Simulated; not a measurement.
# The hydrogen interstitial H_i (6-fold void) in NaZnF3 (Pnma) at charge 0, part 2 of 2

One charge state (0) of a hydrogen interstitial in NaZnF3 (Pnma), run in a cell of 80 host atoms with 1 H put in.

Plane-wave PAW DFT, PBEsol; relaxation and single points of a defect supercell.

So far: Starting point; Relaxation, PBEsol.

### 2. Relaxation, PBEsol (continued)

Level of this step: plane-wave PAW DFT, PBEsol; relaxation of all atoms of a defect supercell.

Step by step:

```
step  energy less that of the first step (eV)  largest force component (eV/Å)
   1                                   0.0000                          1.2263
   2                                  -0.9802                          0.7314
   3                                  -1.6764                          0.1535
   4                                  -1.7012                          0.0776
   5                                  -1.7091                          0.0459
   6                                  -1.7106                          0.0195
   7                                  -1.7106                          0.0194
   8                                  -1.7112                          0.0163
```

The atoms that moved most (Å, from the sites as typed, ahead of the random displacement, the mean shift of all atoms taken out):

```
atom      dx      dy      dz  length
 F65  -0.220  -0.080   0.090   0.251
 F50   0.031   0.217   0.065   0.229
 H81  -0.212  -0.010   0.040   0.216
Na14   0.096  -0.027  -0.074   0.124
Na11  -0.036   0.094   0.010   0.102
 F53  -0.003   0.029  -0.092   0.097
 Na6  -0.010  -0.061   0.068   0.092
 F57  -0.009  -0.083   0.009   0.084
```

The largest force component ends at 0.0163 eV/Å, within the tolerance of 0.02 eV/Å. The energy fell by 1.71 eV, counted from the randomly displaced start.

Neighbours of H81 at the end:

```
atom  distance (Å)
Zn21         1.862
 F65         1.925
 F74         2.053
 F50         2.059
 F53         2.096
Na14         2.273
 Na6         2.459
Zn20         2.742
```

### 3. Single point

This run also reports how far each state near the gap is spread, and the spin density at the nuclei.

Input file q0_M1.point/input.yaml:

```yaml
crystal:
  checkpoint: "../q0_M1.relax.run"
  host: checkpoint
basis:
  ecutwfc: 420
  xc_grid: 2
hamiltonian:
  xc: pbesol
kpoints:
  mp_grid: { grid: [1, 1, 1] }
magnetization:
  spin_polarized: true
  initial_magnetization: 1
  spin_locking: { lock_magnetization: hard }
scf:
  occupations: { method: fixed }
  max_iter: 100
output:
  forces: true
  eigenvalues: true
  charged_corrections:
    epsilon: 2.34
    static_epsilon: [8.15, 14.76, 7.91]
    defect_position: [0.241095, 0.45083, 0.559345]
  eigenstates: { localisation: true }
  populations: true
  efg: {}
checkpoint:
  read: "../q0_M1.relax.run"
  write: "../q0_M1.point.run"
  compress: false
  write_wavefunctions: false
  write_every: 100000
```

Launch:

```bash
> dft run input.yaml --threads 4 --pin off --max-ram 6594MiB --backend cpu --events-out ev --progress --plain --runs-dir out
```

Numbers of over 12 decimals in the logs are rounded to 6 here.

What it wrote:

```text
[...]
crystal.checkpoint: the structure is that of <dir>, a `relax` run, at its step 8: its result, under pbesol at a charge of 0 e; 81 atoms read, 0 with a starting moment; crystal.structure_sha256 for this input is
[...]
Crystal: 81 atoms, lattice volume = 936.794 Å³
Basis set: ecut = 420 eV, 18313 PW (Γ), exchange–correlation on 150×150×150 points (8 copies of the dense FFT grid, shifted against one another)
Bands: 418, of which v1, the nominal top of the filled ones, is band 337 counted from 1 (336 counted from 0)
Symmetry: 1 space group operations
[...]
k-points: 1
[...]
Stability of the state it starts from, as read at its close in the collinear treatment: not read negative (Ritz values of 1 − χ₀K, real part plus size of imaginary part, from 1.0 to 1.1, by its mixing steps under no symmetry); [...]
Starting moments: Σ|m| = 1 μB on 81 of 81 sites; this step starts from the density that it was given
[...]
SCF iter   1: F=—  HF=-114607.780253 eV  |F-HF|=—  |Δ(HF+E_count)|=         —  Δρ=1.43e-6 (↑1.33e-6 ↓1.43e-6)  dr2=4.38e-8  dr2_m=3.87e-10  M=1.000 μB ∫|m|=1.033 μB  β_m=0.30  ethr=2.06e-11  ⟨swp⟩=3.5  Hψ=2051  notcnv=0
[...]
SCF iter   2: F=-114607.780253 eV  HF=-114607.780253 eV  |F-HF|=4.37e-10  |Δ(HF+E_count)|=   8.06e-9  Δρ=5.03e-7 (↑4.92e-7 ↓5.03e-7)  dr2=8.21e-9  dr2_m=1.54e-10  M=1.000 μB ∫|m|=1.033 μB  ethr=6.51e-12  ⟨swp⟩=3.0  Hψ=1932  notcnv=0
SCF 1 converged in 2 iterations: F = -114607.780253 eV  dr2 = 8.21e-9
[...]
SCF converged after 2 iterations
[...]
Magnetization: 1.0000 μB (337.0000 up, 336.0000 down)
Absolute magnetization: 1.0375 μB (∫|ρ↑−ρ↓|, with the PAW one-centre terms)
[...]
Per-site moments (μB) at R_I (Å): [(6.950164356753494e-5, 0.936412), (7.419421534726628e-5, 0.940280), (5.500694508161637e-5, 0.938671), [... 78 left out ...]
Free energy (F): -114607.780253 eV
[...]
Internal energy: -114607.780253 eV  (E = F + TS)
E sigma→0 (E₀):  -114607.780253 eV
Fermi energy:    4.838474 (↑ 4.838474, ↓ 3.374710) eV
[...]
--- Forces (eV/Å), atoms counted from 1 ---
  atom   1  Na    -0.00129920     0.00005727    -0.00127442
  atom   2  Na     0.00110335    -0.00029328     0.00048409
  [... 3 atoms left out ...]
  atom   6  Na     0.00178639     0.00142229    -0.00626817
  [... 7 atoms left out ...]
  atom  14  Na     0.00436534    -0.00227604     0.00053824
  [... 5 atoms left out ...]
  atom  20  Zn    -0.00241760    -0.00000286     0.00064727
  atom  21  Zn    -0.01631032     0.00592234     0.00134187
  [... 21 atoms left out ...]
  atom  43  F      0.00242117     0.00077379    -0.00286668
  [... 6 atoms left out ...]
  atom  50  F      0.00456272    -0.00253508     0.00035539
  [... 2 atoms left out ...]
  atom  53  F      0.00325886    -0.00005518    -0.00314267
  [... 11 atoms left out ...]
  atom  65  F      0.00204174    -0.00211339     0.00079296
  [... 8 atoms left out ...]
  atom  74  F     -0.00117442     0.00085839     0.00197603
  [... 6 atoms left out ...]
  atom  81  H      0.00372997    -0.00441954     0.00393587
  max |Σ_I F_I| component: 6.13e-5 eV/Å
--- PAW observables at the nuclei: V_zz in 10²¹ V/m², potentials from the cell's mean, atoms counted from 1 ---
  [... 10 lines on atoms farther from the defect left out ...]
  atom   6  Na V_zz =    -0.399690   η = 0.4281   by run symmetry: allowed
            electrostatic potential = -978.292277 V   contact ρ = 5875.755416 e/Å³   contact ρ_s (e/Å³): all electrons +0.041043, valence +0.040272
  [... 14 lines on atoms farther from the defect left out ...]
  atom  14  Na V_zz =    -0.559154   η = 0.4849   by run symmetry: allowed
[...]
atom  20  Zn V_zz =    +0.632754   η = 0.3530   by run symmetry: allowed
[...]
atom  21  Zn V_zz =    -0.761039   η = 0.6937   by run symmetry: allowed
[...]
atom  43  F  V_zz =    +8.670840   η = 0.1407   by run symmetry: allowed
[...]
atom  50  F  V_zz =    +7.344230   η = 0.4048   by run symmetry: allowed
[...]
atom  53  F  V_zz =    +9.267390   η = 0.1191   by run symmetry: allowed
[...]
atom  65  F  V_zz =    +6.851366   η = 0.1437   by run symmetry: allowed
[...]
atom  74  F  V_zz =    +7.962350   η = 0.3187   by run symmetry: allowed
[...]
atom  81  H  V_zz =    +0.323828   η = 0.5682   by run symmetry: allowed
[...]
--- Band table (eV) ---
[...]
--- Löwdin populations: 81 sites ---
  site symbol       q [e]    m [muB]
     0     Na      8.2452     0.0030
     1     Na      8.2413     0.0003
  [... 3 atoms left out ...]
     5     Na      8.2495     0.0077
  [... 7 atoms left out ...]
    13     Na      8.2533     0.0130
  [... 5 atoms left out ...]
    19     Zn     10.4623     0.0025
    20     Zn     10.4736     0.0292
  [... 21 atoms left out ...]
    42      F      7.7070     0.0029
  [... 6 atoms left out ...]
    49      F      7.6803     0.0626
  [... 2 atoms left out ...]
    52      F      7.6864     0.0443
  [... 11 atoms left out ...]
    64      F      7.6688     0.0794
  [... 8 atoms left out ...]
    73      F      7.6839     0.0360
  [... 6 atoms left out ...]
    80      H      1.0518     0.6574
  spilling = 0.004204 (of n_electrons = 673.000000)
```

It took 24 s on 4 threads of Arm Neoverse V2, shared host; peak memory 2.2 GiB; 90 s of CPU time.

States next to the filling edge at the first k-point, on the run's own zero (eigenstates.tsv). The participation number counts the atoms that a state is spread over, of 81; bands count from 0.

```
spin  band  energy (eV)  occupation  participation  largest share on  share
down   330        2.614        1.00           48.1              Zn20   0.05
down   331        3.304        1.00           27.3              Zn23   0.08
down   332        3.339        1.00           31.7              Zn17   0.07
down   333        3.342        1.00           26.9              Zn24   0.06
down   334        3.354        1.00           33.8              Zn17   0.05
down   335        3.375        1.00           38.7              Zn29   0.04
down   336        6.468        0.00            8.1               H81   0.32
down   337        7.637        0.00           23.3               H81   0.18
down   338        9.710        0.00           37.2              Zn21   0.08
down   339        9.778        0.00           45.2              Zn25   0.07
down   340        9.809        0.00           43.1              Zn26   0.07
  up   331        3.294        1.00           26.4              Zn23   0.08
  up   332        3.327        1.00           30.7              Zn23   0.07
  up   333        3.340        1.00           25.7              Zn24   0.07
  up   334        3.352        1.00           31.8              Zn17   0.06
  up   335        3.372        1.00           33.5              Zn32   0.05
  up   336        4.838        1.00            4.0               H81   0.46
  up   337        7.324        0.00           69.0               H81   0.03
  up   338        9.665        0.00           31.4              Zn21   0.11
  up   339        9.767        0.00           41.6              Zn25   0.08
  up   340        9.806        0.00           44.1              Zn26   0.06
  up   341        9.821        0.00           31.5              Zn24   0.10
```

Under PBEsol at the zone centre alone, the highest filled state is spin up, spread over 4 of 81 atoms, and the lowest empty one, 1.63 eV above it, is spin down, spread over 8 of 81 atoms.

Valence electrons by atom (Löwdin), nearest atoms first, with the excess over far atoms of the same element, which can also hold differences between inequivalent host sites (the log counts sites from 0):

```
atom  distance from the centre (Å)  electrons  excess
 H81                          0.21      1.052       -
 F74                          1.96      7.684  -0.024
Zn21                          1.99     10.474   0.016
 F53                          2.02      7.686  -0.022
Na14                          2.09      8.253   0.011
 F50                          2.09      7.680  -0.028
 F65                          2.12      7.669  -0.039
 Na6                          2.59      8.249   0.008
```

The largest moments in the atoms' spheres: H81 0.47, F65 0.09, F50 0.07, F53 0.05, F74 0.04, Zn21 0.02 μB.

Isotropic hyperfine couplings from the contact spin densities (Fermi contact term with core polarisation, no dipolar part), the largest:

```
atom  isotope  distance from the centre (Å)  contact spin density (e/Å³)  A (MHz)
 H81       1H                          0.21                         1.73   1144.5
 F65      19F                          2.12                        0.990    617.5
 F53      19F                          2.02                        0.795    495.9
 F50      19F                          2.09                        0.706    439.9
 F74      19F                          1.96                        0.606    378.0
Zn21     67Zn                          1.99                         1.70     70.8
 F43      19F                          2.87                       0.0597     37.2
 F51      19F                          4.80                       0.0458     28.5
 F57      19F                          4.55                       0.0443     27.6
 F38      19F                          2.92                       0.0378     23.6
```

### 4. What came out

- charge: 0
- total moment: 1.00 μB, locked in the input
- energy gained in the first finished relaxation of this state as set up: 1.71 eV, from the start as set up
- largest displacement from the places given at the start: 0.25 Å
- neighbours of H81: Zn 1.86, F 1.92, F 2.05, F 2.06, F 2.10, Na 2.27 Å
- highest filled state at the first k-point: spin up, spread over 4 of 81 atoms
- lowest empty state at the first k-point: 1.63 eV above it, spin down, spread over 8 of 81 atoms
- largest moment in an atom's sphere: 0.47 μB on H81
- largest contact hyperfine coupling: 1145 MHz (1H, H81)

At charge 0 the cell relaxes by 1.71 eV from its start (a figure that depends in part on that start) in its first finished relaxation; after the last one (PBEsol) atoms stand up to 0.25 Å from the places given at the start; at the first k-point the highest filled state is spread over 4 of 81 atoms and the lowest empty one lies 1.63 eV above it. The energy fell by 1.711 eV from the randomly displaced start; against the sites as typed, F65 ends farthest off, by 0.25 Å, once the mean shift is taken out. Limits: sampling at the zone centre alone can move energies of charged and open-shell states by tenths of an eV or more in cells of this size; PBEsol makes the gap too small and tends to spread out bound carriers.

[Logs are printed without paths, hosts, clocks, repeated set-up lines and the standing remarks that a program may print on its own settings, such as how far it seeks lower states.]

[Hosts, paths, dates, database ids (printed as entryN), source tags and the programs' standing remarks are cut or masked in the printed files.]

[A defect's name tells the site on which it was built; relaxed atoms can leave that site.]

[For some hosts the program warned that the k-mesh of the response run may be too coarse for force constants and the static dielectric constant; such warnings are not shown here.]
